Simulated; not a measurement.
## Re (P6_3/mmc, 2 atoms in the cell): optical mode 1 B1g against strain, fitted and tested on a withheld row

System: Re (P6_3/mmc, 2 atoms in the cell), 2 Re in the cell. From the study “Re (P6_3/mmc, 2 atoms in the cell) under uniaxial strain along c”.

Method: DFT LDA, scalar-relativistic, plane waves, PAW; PAW set soft_1. Settings shared by all rows: cutoff 420 eV. These are harmonic frequencies at zero temperature: anharmonic shifts, linewidths and thermal expansion are left out. Spin-orbit coupling is left out, which can matter for the heavy elements here. The PAW files were made for PBE; the program adapts parts of them to the functional of the run, but their partial waves stay those of PBE, an approximation that was not tested in this session. Only the zone centre was solved, so an instability at another wavevector cannot show here.

Optical modes are counted from below at rest and tracked from member to member by their patterns, and modes that stay within 0.3 cm⁻¹ of each other stand once; labels, where given, are those at rest; the edges not held and the atoms are relaxed in each cell; all runs use 18×18×12 k points and Methfessel-Paxton smearing of 0.2 eV.

Results; the value marked ? is withheld:

| strain (%) | optical mode 1 B1g (cm⁻¹) |
| --- | --- |
| -4 | 160.1 |
| -3 | 147.6 |
| -2 | ? |
| -1 | 114.8 |
| 0 | 97.8 |
| 1 | 81.9 |
| 2 | 67.0 |
| 3 | 53.8 |
| 4 | 44.1 |

**Question.** What optical mode 1 B1g should the row at strain = -2 % hold? Fit a suitable law to the other rows.

**Law.** A mode that keeps its pattern shifts smoothly with strain, linearly at first; a cubic holds the slope and its change. In symbols, ω = c0 + c1 x + c2 x² + c3 x³, x in %, with optical mode 1 B1g in cm⁻¹.

**Fit.** Least squares on 8 rows gives c0 = 98.141, c1 = -16.806, c2 = 0.25793 and c3 = 0.14235.

```csv
strain (%),computed,fit,computed − fit
-4,160.1,160.38,-0.28
-3,147.6,147.04,0.56
-1,114.8,115.06,-0.26
0,97.8,98.14,-0.34
1,81.9,81.74,0.16
2,67.0,66.70,0.30
3,53.8,53.89,-0.09
4,44.1,44.15,-0.05
```

At zero strain the mode shifts by -16.8 cm⁻¹, or -17.1 %, for each percent of strain.

**Prediction.** At strain = -2 % the law predicts 131.65 cm⁻¹. The computed value is 131.5 cm⁻¹, 0.15 below the prediction (0.1 % of it). The row lies between fitted rows, so this is an interpolation. The miss is smaller than the rms residual of the fit, 0.30.

Measured cost of this study's runs, whether or not they are used above (LDA, Re, 2 atoms, cutoff 420 eV), all on 4 threads of AMD EPYC (Zen 3), shared host:

| run | k-mesh | runs | wall time |
| --- | --- | --- | --- |
| cell relaxation | 9×9×4 | 1 | 11 s |
| cell relaxation | 18×18×10 | 1 | 33 s |
| cell relaxation | 18×18×12 | 9 | 34 to 80 s each |
| DFPT phonons | 18×18×12 | 9 | 52 s to 1.8 min each |

[Logs are printed without paths, hosts, clocks, repeated set-up lines and the standing remarks that a program may print on its own settings, such as how far it seeks lower states.]

[Hosts, paths, dates, database ids (printed as entryN), source tags and the programs' standing remarks are cut or masked in the printed files.]
